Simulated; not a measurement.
**HRh (Fm-3m): the cell at rest**

Aim: bring HRh (Fm-3m) to small forces and stress, as phonons need.

Method: DFT PBEsol, scalar-relativistic, plane waves, PAW; PAW set soft_1.

### Step 1. Starting point

Symmetry: Fm-3m, No. 225, cubic system. Conventional cell: a = 4.025 Å, b = 4.025 Å, c = 4.025 Å, α = 90.00°, β = 90.00°, γ = 90.00°. Nearest to H lie 6 Rh at 2.01 Å. Nearest to Rh lie 6 H at 2.01 Å. Farther neighbours are not listed.

### Step 2. Probe on a coarse mesh

First a cheap look: the gap decides the mesh and the occupations, the pressure tells how far the cell has to move.

The input, input.yaml:

```yaml
crystal:
  lattice:
    - [0.0, 2.0124788818, 2.0124788818]
    - [2.0124788818, 0.0, 2.0124788818]
    - [2.0124788818, 2.0124788818, 0.0]
  atoms:
    - { symbol: H, position: [0.5, 0.5, 0.5] }
    - { symbol: Rh, position: [0.0, 0.0, 0.0], spin: 1.0 }
kpoints:
  mp_grid: { grid: [8, 8, 8] }
hamiltonian:
  xc: pbesol
  pseudopotentials: { kind: paw, paw: { folder: soft_1 }, xc_functional: pbe }
scf:
  occupations: { method: gaussian, width: 0.1 }
  lower_state_search: "off"
output:
  forces: true
  stress: true
  eigenvalues: true
  populations: true
magnetization:
  spin_polarized: true
```

On the command line:

```sh
$ dft run input.yaml --threads 4 --pin off --max-ram 10240MiB --backend cpu --events-out ev --progress --plain --runs-dir out
```

Numbers of over 12 decimals in the logs are rounded to 6 here.

The program printed:

```text
Engine: dft, x86_64-unknown-linux-gnu
Pseudopotentials: kind: paw
Pseudopotential: H, paw, valence charge 1, recommended cutoff 420 eV (normal), soft_1/H.paw
Pseudopotential: Rh, paw, valence charge 17, recommended cutoff 420 eV (normal), soft_1/Rh.paw
Functional definition: PBEsol
  exchange = pbesol_x
  correlation = pbesol_c
[...]
k-point 2 ↑: bands = [... 5 lower, 15.9221, 16.9109, 16.9109, 18.4305, 18.4305, 26.9487, 34.1218, 38.6860, ... 1 higher]
  k-point 28 ↓: bands = [... 5 lower, 15.9873, 15.9873, 17.8767, 20.0522, 24.5181, 26.5426, 26.5426, 27.7950, ... 1 higher]
--- Löwdin populations: 2 sites ---
  site symbol       q [e]    m [muB]
     0      H      1.0539    -0.0000
     1     Rh     16.8369    -0.0000
  spilling = 0.006067 (of n_electrons = 18.000000)
[key lines of the parts left out:]
SCF converged after 21 iterations
Magnetization: -0.0000 μB (9.0000 up, 9.0000 down)
Free energy (F): -6354.465378 eV
Fermi energy:    19.551146 eV
P = ⅓ Tr σ = -6.6646 GPa (-66.646 kbar)
```

Elapsed: 0.91 s, on 4 threads of Intel Xeon Platinum 8375C at 2.90GHz (Ice Lake), shared host; peak memory 0.3 GiB; 2.4 s of CPU time.

This step gave:

* pressure: -6.665 GPa
* volume per atom: 8.151 Å³
* gap on the k-mesh: 0 eV

The coarse mesh shows no gap and a pressure of -6.7 GPa.

### Step 3. Bringing the structure to rest

Harmonic phonons are second derivatives at a point where the forces vanish, and they are wanted at zero stress, so atoms and cell are relaxed first.

The input, input.yaml:

```yaml
crystal:
  lattice:
    - [0.0, 2.0124788818, 2.0124788818]
    - [2.0124788818, 0.0, 2.0124788818]
    - [2.0124788818, 2.0124788818, 0.0]
  atoms:
    - { symbol: H, position: [0.5, 0.5, 0.5] }
    - { symbol: Rh, position: [0.0, 0.0, 0.0] }
kpoints:
  mp_grid: { grid: [18, 18, 18] }
hamiltonian:
  xc: pbesol
  pseudopotentials: { kind: paw, paw: { folder: soft_1 }, xc_functional: pbe }
scf:
  occupations: { method: gaussian, width: 0.1 }
output:
  forces: true
  stress: true
  eigenvalues: true
  write_density: true
  write_potential: true
  elf: true
  volumetric_format: npy
relax:
  adjacent_minimum: "off"
  f_tol: 0.005
  max_steps: 80
  cell: { stress_tol: 0.05 }
```

The program printed:

```text
[...]
Crystal: 2 atoms, lattice volume = 16.301 Å³
Basis set: ecut = 420 eV, 331 PW (Γ), exchange–correlation on 40×40×40 points (8 copies of the dense FFT grid, shifted against one another)
Bands: 13, of which v1, the nominal top of the filled ones, is band 9 counted from 1 (8 counted from 0)
Symmetry: 48 space group operations
[...]
k-points: 195 of 5832
[...]
SCF iter   1: F=—  HF=-6355.017457 eV  |F-HF|=—  |Δ(HF+E_count)|=         —  Δρ=1.01e-1  dr2=1.88e0  ethr=3.10e-3  ⟨swp⟩=4.9  Hψ=12514  notcnv=0
[...]
SCF iter   7: F=-6354.458600 eV  HF=-6354.458600 eV  |F-HF|=4.73e-11  |Δ(HF+E_count)|=   1.30e-9  Δρ=6.69e-7  dr2=6.49e-11  ethr=3.81e-11  ⟨swp⟩=4.0  Hψ=11910  notcnv=0
SCF 1 converged in 7 iterations: F = -6354.458600 eV  dr2 = 6.49e-11
[...]
relax step   1: F+E_penalty+E_count = -6354.45859989 eV  Δ(F+E_penalty+E_count) = +0.000e0 eV  max|allowed force component| = 3.155e-30 eV/Å  Δτ_max = 0.0000 Å  P = -6.429 GPa  Ω = 16.301 Å³  (7 SCF iters, dr2 threshold 1.00e-7 eV, accepted)
Crystal: 2 atoms, lattice volume = 15.448 Å³
Basis set: ecut = 420 eV, 307 PW (Γ), exchange–correlation on 40×40×40 points (8 copies of the dense FFT grid, shifted against one another)
[...]
iter 1 solved again at ethr=3.23e-5 eV; its pass at ethr=3.10e-3 eV (dr2=5.81e-3 eV) is discarded
[...]
SCF iter   5: F=-6354.458448 eV  HF=-6354.458448 eV  |F-HF|=1.90e-9  |Δ(HF+E_count)|=   1.73e-6  Δρ=8.19e-6  dr2=4.29e-9  ethr=1.11e-9  ⟨swp⟩=8.0  Hψ=16635  notcnv=0
SCF 2 converged in 5 iterations: F = -6354.458448 eV  dr2 = 4.29e-9
relax step   2: F+E_penalty+E_count = -6354.45844778 eV  Δ(F+E_penalty+E_count) = +1.521e-4 eV  max|allowed force component| = 3.944e-31 eV/Å  Δτ_max = 0.0000 Å  P = +7.579 GPa  Ω = 15.448 Å³  energy of the carried Pulay correction = +9.763e-4 eV  (5 SCF iters, dr2 threshold 2.00e-7 eV, rejected (line search))
Crystal: 2 atoms, lattice volume = 15.898 Å³
[...]
SCF iter   7: F=-6354.467772 eV  HF=-6354.467772 eV  |F-HF|=1.82e-12  |Δ(HF+E_count)|=    0.00e0  Δρ=1.77e-8  dr2=1.12e-14  ethr=1.00e-12  ⟨swp⟩=5.0  Hψ=9178  notcnv=0
SCF 3 converged in 7 iterations: F = -6354.467772 eV  dr2 = 1.12e-14
relax step   3: F+E_penalty+E_count = -6354.46777180 eV  Δ(F+E_penalty+E_count) = -9.172e-3 eV  max|allowed force component| = 1.643e-31 eV/Å  Δτ_max = 0.0000 Å  P = -0.354 GPa  Ω = 15.898 Å³  energy of the carried Pulay correction = +4.547e-4 eV  (7 SCF iters, accepted)
[...]
relax step   4: F+E_penalty+E_count = -6354.46782050 eV  Δ(F+E_penalty+E_count) = -4.870e-5 eV  max|allowed force component| = 1.709e-30 eV/Å  Δτ_max = 0.0000 Å  P = -0.003 GPa  Ω = 15.877 Å³  energy of the carried Pulay correction = +4.793e-4 eV  (3 SCF iters, dr2 threshold 2.00e-7 eV, accepted)
[...]
SCF iter   5: F=-6354.467356 eV  HF=-6354.467356 eV  |F-HF|=9.09e-13  |Δ(HF+E_count)|=  2.96e-10  Δρ=1.96e-7  dr2=1.77e-12  ethr=1.00e-12  ⟨swp⟩=5.0  Hψ=9595  notcnv=0
SCF 5 converged in 5 iterations: F = -6354.467356 eV  dr2 = 1.77e-12
relax step   5: F+E_penalty+E_count = -6354.46735559 eV  Δ(F+E_penalty+E_count) = +4.649e-4 eV  max|allowed force component| = 1.446e-30 eV/Å  Δτ_max = 0.0000 Å  P = -0.001 GPa  Ω = 15.877 Å³  stress off target by 6.17e-4 GPa  SCF on the basis re-selected at this cell (its energy is not comparable with the rows above)  (5 SCF iters)
basis re-selected at this cell: Δ(F+E_penalty+E_count) = +4.649e-4 eV, ΔP = +0.002 GPa vs the last step (what re-selecting the basis moved, of the pressure what is left beyond the Pulay correction that the steps carried, after the strain that the cell walked since its last selection, with what the two solves' SCF thresholds leave and, on support functions, any second-order correction that the steps lacked; it is no m [...]
SCF converged after 5 iterations
Free energy (F): -6354.467356 eV
[...]
Internal energy: -6354.455073 eV  (E = F + TS)
E sigma→0 (E₀):  -6354.461215 eV
Entropy (-TS):   -0.012282 eV (-6.141 meV/atom)
Fermi energy:    20.297926 eV
[...]
--- Stress (GPa, compression-positive) ---
       -0.000617       0.000000      -0.000000
        0.000000      -0.000617       0.000000
       -0.000000       0.000000      -0.000617
  P = ⅓ Tr σ = -0.0006 GPa (-0.006 kbar)
--- Band table (eV; the first three rows and the last of 195) ---
  k-point 0: bands = [... 5 lower, 17.3204, 17.3204, 17.3204, 18.9230, 18.9230, 32.0119, 35.1213, 37.0498]
  k-point 1: bands = [... 5 lower, 17.2684, 17.3614, 17.3614, 18.8924, 18.8924, 31.4897, 35.2594, 37.2060]
  k-point 2: bands = [... 5 lower, 17.1205, 17.4646, 17.4646, 18.8263, 18.8263, 30.3899, 35.6032, 37.6565]
  k-point 194: bands = [... 5 lower, 16.1905, 16.9189, 18.5605, 20.7797, 25.3807, 26.7325, 27.9623, 28.6980]
--- Relaxed structure (4 steps of the walk, 3 accepted, 1 SCFs on fresh bases) ---
  F+E_penalty+E_count = -6354.46735559 eV   max|allowed force component| = 1.446e-30 eV/Å   (the final SCF, on the basis selected at the relaxed cell)
  cell:  # Å, volume = 15.8768 Å³
    - [0, 1.994855, 1.994855]
    - [1.994855, 0, 1.994855]
    - [1.994855, 1.994855, 0]
  atoms:
    - { symbol: H, position: [0.500000, 0.500000, 0.500000] }
    - { symbol: Rh, position: [0, 0, 0] }
```

It took 3.5 s on 4 threads; peak memory 0.4 GiB; 12 s of CPU time.

Relaxation path:

| step | energy less that of the first step (eV) | largest force component (eV/Å) | pressure (GPa) | volume (Å³) |
| --- | --- | --- | --- | --- |
| 1 | 0.0000 | 0.0000 | -6.43 | 16.30 |
| 2 | 0.0002 | 0.0000 | 7.58 | 15.45 |
| 3 | -0.0092 | 0.0000 | -0.35 | 15.90 |
| 4 | -0.0092 | 0.0000 | 0.00 | 15.88 |
| 5* | -0.0088 | 0.0000 | 0.00 | 15.88 |

Relaxation steps marked * repeat the geometry before them on a plane-wave basis chosen anew for their cell, so energy and pressure can jump there. Relaxation step 2 was tried and not accepted.

Forces are held to the 48 operations that the run works with; a distortion that breaks them can't arise in this run.

| conventional cell, symmetrised | before | after | change |
| --- | --- | --- | --- |
| a (Å) | 4.025 | 3.990 | -0.9 % |
| b (Å) | 4.025 | 3.990 | -0.9 % |
| c (Å) | 4.025 | 3.990 | -0.9 % |
| volume (Å³/atom) | 8.15 | 7.94 | -2.6 % |

The relaxed structure:

```
H Rh
1.0
     0.00000    1.99486    1.99486
     1.99486    0.00000    1.99486
     1.99486    1.99486    0.00000
H Rh
1 1
Direct
  0.50000 0.50000 0.50000
  0.00000 0.00000 0.00000
```

This step gave:

* pressure: -6.17e-4 GPa
* volume per atom: 7.938 Å³

ELF in the ac plane of the conventional cell at fractional y = 0.000, with atoms of H and Rh within 0.2 Å of it. It is the smooth field of the valence electrons, not physical close to the nuclei.

Ten even steps from '_' (0.22) to '@' (0.94), each cell a mean:
```
****==..__==%%@@**::__::++**
++==::____::====--..__..--++
--::____________________..::
____________....____________
::::______::====--::____..::
##++::__::==****++--____--**
@@##::__--++**##**==..__==@@
@@**::__::++******==..__==%%
==--..__..--++++==::____::==
__________..::--::__________
..________________________..
==--::____..::::::______::==
**++--____--**##++::__::==**
##**==..__==@@@@##::__--++**
```
Columns run along a (4.0 Å), rows up along c (4.0 Å), edges of the conventional cell, whose origin can differ from the input's. Atoms in or near the plane, at fractional coordinates: H at (0.50, 0.00), H at (0.00, 0.50), Rh at (0.00, 0.00), Rh at (0.50, 0.50).

Valence density in the ac plane of the conventional cell at fractional y = 0.000, with atoms of H and Rh within 0.2 Å of it. It is the smooth field of the valence electrons, not physical close to the nuclei.

Values in e/Å³, 14 rows by 14 columns, each cell a mean:
```
12  9  4  1  0  0  1  1  1  0  1  2  6 10
 7  5  2  1  0  0  0  0  0  0  0  1  3  6
 2  2  1  0  0  0  0  0  0  0  0  0  1  2
 1  0  0  0  0  1  1  1  1  1  0  0  0  1
 0  0  0  0  1  2  4  5  3  1  1  0  0  0
 1  1  0  0  2  5  9 10  7  3  1  0  0  1
 1  1  0  1  2  7 12 14 10  5  1  0  0  1
 1  1  0  1  2  6 10 12  9  4  1  0  0  1
 0  0  0  0  1  3  6  7  5  2  1  0  0  0
 0  0  0  0  0  1  2  2  2  1  0  0  0  0
 1  1  1  0  0  0  1  1  0  0  0  0  1  1
 5  3  1  1  0  0  0  0  0  0  0  1  2  4
10  7  3  1  0  0  1  1  1  0  0  2  5  9
14 10  5  1  0  0  1  1  1  0  1  2  7 12
```
Columns run along a (4.0 Å), rows up along c (4.0 Å), edges of the conventional cell, whose origin can differ from the input's. Atoms in or near the plane, at fractional coordinates: H at (0.50, 0.00), H at (0.00, 0.50), Rh at (0.00, 0.00), Rh at (0.50, 0.50).

Electrostatic potential energy in the ac plane of the conventional cell at fractional y = 0.000, with atoms of H and Rh within 0.2 Å of it. With pseudopotentials it is smooth inside the atoms' cores, unlike the true potential.

Ten even steps from '0' (-62 eV) to '9' (20 eV), each cell a mean:
```
01489976899630
23699999999753
56899999999976
99999987899999
99998643479999
79996310248998
57995200037996
68996300148997
99997532369999
99999765689999
78999999999998
34799999999864
02489987999631
00379965799520
```
Columns run along a (4.0 Å; values clipped at the 3rd and 97th percentile), rows up along c (4.0 Å), edges of the conventional cell, whose origin can differ from the input's. Atoms in or near the plane, at fractional coordinates: H at (0.50, 0.00), H at (0.00, 0.50), Rh at (0.00, 0.00), Rh at (0.50, 0.50).

In this step the volume went from 8.15 to 7.94 Å³/atom.

### Step 4. Tight relaxation

Phonons need a cell at rest on their own settings, so the relaxation is repeated with tight tolerances on forces and stress on the k mesh and occupations of the first response run.

The input, input.yaml:

```yaml
crystal:
  lattice:
    - [0.0, 1.9948554902, 1.9948554902]
    - [1.9948554902, 0.0, 1.9948554902]
    - [1.9948554902, 1.9948554902, 0.0]
  atoms:
    - { symbol: H, position: [0.5, 0.5, 0.5] }
    - { symbol: Rh, position: [0.0, 0.0, 0.0] }
kpoints:
  mp_grid: { grid: [20, 20, 20] }
hamiltonian:
  xc: pbesol
  pseudopotentials: { kind: paw, paw: { folder: soft_1 }, xc_functional: pbe }
scf:
  occupations: { method: methfessel_paxton, width: 0.2 }
output:
  forces: true
  stress: true
  eigenvalues: true
relax:
  adjacent_minimum: "off"
  f_tol: 0.001
  max_steps: 60
  cell: { stress_tol: 0.01 }
```

The program printed:

```text
[...]
Crystal: 2 atoms, lattice volume = 15.877 Å³
Basis set: ecut = 420 eV, 331 PW (Γ), exchange–correlation on 40×40×40 points (8 copies of the dense FFT grid, shifted against one another)
Bands: 13, of which v1, the nominal top of the filled ones, is band 9 counted from 1 (8 counted from 0)
Symmetry: 48 space group operations
[...]
k-points: 256 of 8000
[...]
k-point 255: bands = [... 5 lower, 16.5393, 16.5393, 18.5029, 20.7848, 25.3644, 27.3711, 27.3711, 28.6815]
--- Relaxed structure (3 steps of the walk, 3 accepted, 1 SCFs on fresh bases) ---
[...]
cell:  # Å, volume = 15.8754 Å³
    - [0, 1.994795, 1.994795]
    - [1.994795, 0, 1.994795]
    - [1.994795, 1.994795, 0]
  atoms:
    - { symbol: H, position: [0.500000, 0.500000, 0.500000] }
    - { symbol: Rh, position: [0, 0, 0] }
[key lines of the parts left out:]
SCF converged after 4 iterations
Free energy (F): -6354.462621 eV
Fermi energy:    20.309182 eV
P = ⅓ Tr σ = 0.0001 GPa (0.001 kbar)
```

Run time: 3.1 s. Hardware: 4 threads; peak memory 0.42 GiB.

Little changed from the start: no atom moved by 0.005 Å and no cell edge by 0.1 %.

Numbers from this step:

* pressure: 1.44e-4 GPa

The forces vanish by symmetry and the pressure is 0.000 GPa, within the tolerances set. The cell now holds 7.94 Å³/atom.

### Step 5. Outcome

| Quantity | Value |
| --- | --- |
| space group after relaxation (within 0.01 Å) | Fm-3m |
| lattice constant a | 3.990 Å |
| lattice constant b | 3.990 Å |
| lattice constant c | 3.990 Å |
| volume per atom | 7.94 Å³ |

What this shows: The forces vanish by symmetry and the pressure is 0.000 GPa, within the tolerances set. The cell now holds 7.94 Å³/atom. The relaxation keeps the symmetry of its start, so it says nothing on stability against lower symmetry. Some magnetic starts kept moments in single points, but the one carried on lost them, and the others were not relaxed, so the runs shown are non-magnetic; if the real compound is magnetic, its cell and modes can differ much. The PAW files were made for PBE and serve the other functionals too.

[Logs are printed without paths, hosts, clocks, repeated set-up lines and the standing remarks that a program may print on its own settings, such as how far it seeks lower states.]

[Hosts, paths, dates, database ids (printed as entryN), source tags and the programs' standing remarks are cut or masked in the printed files.]
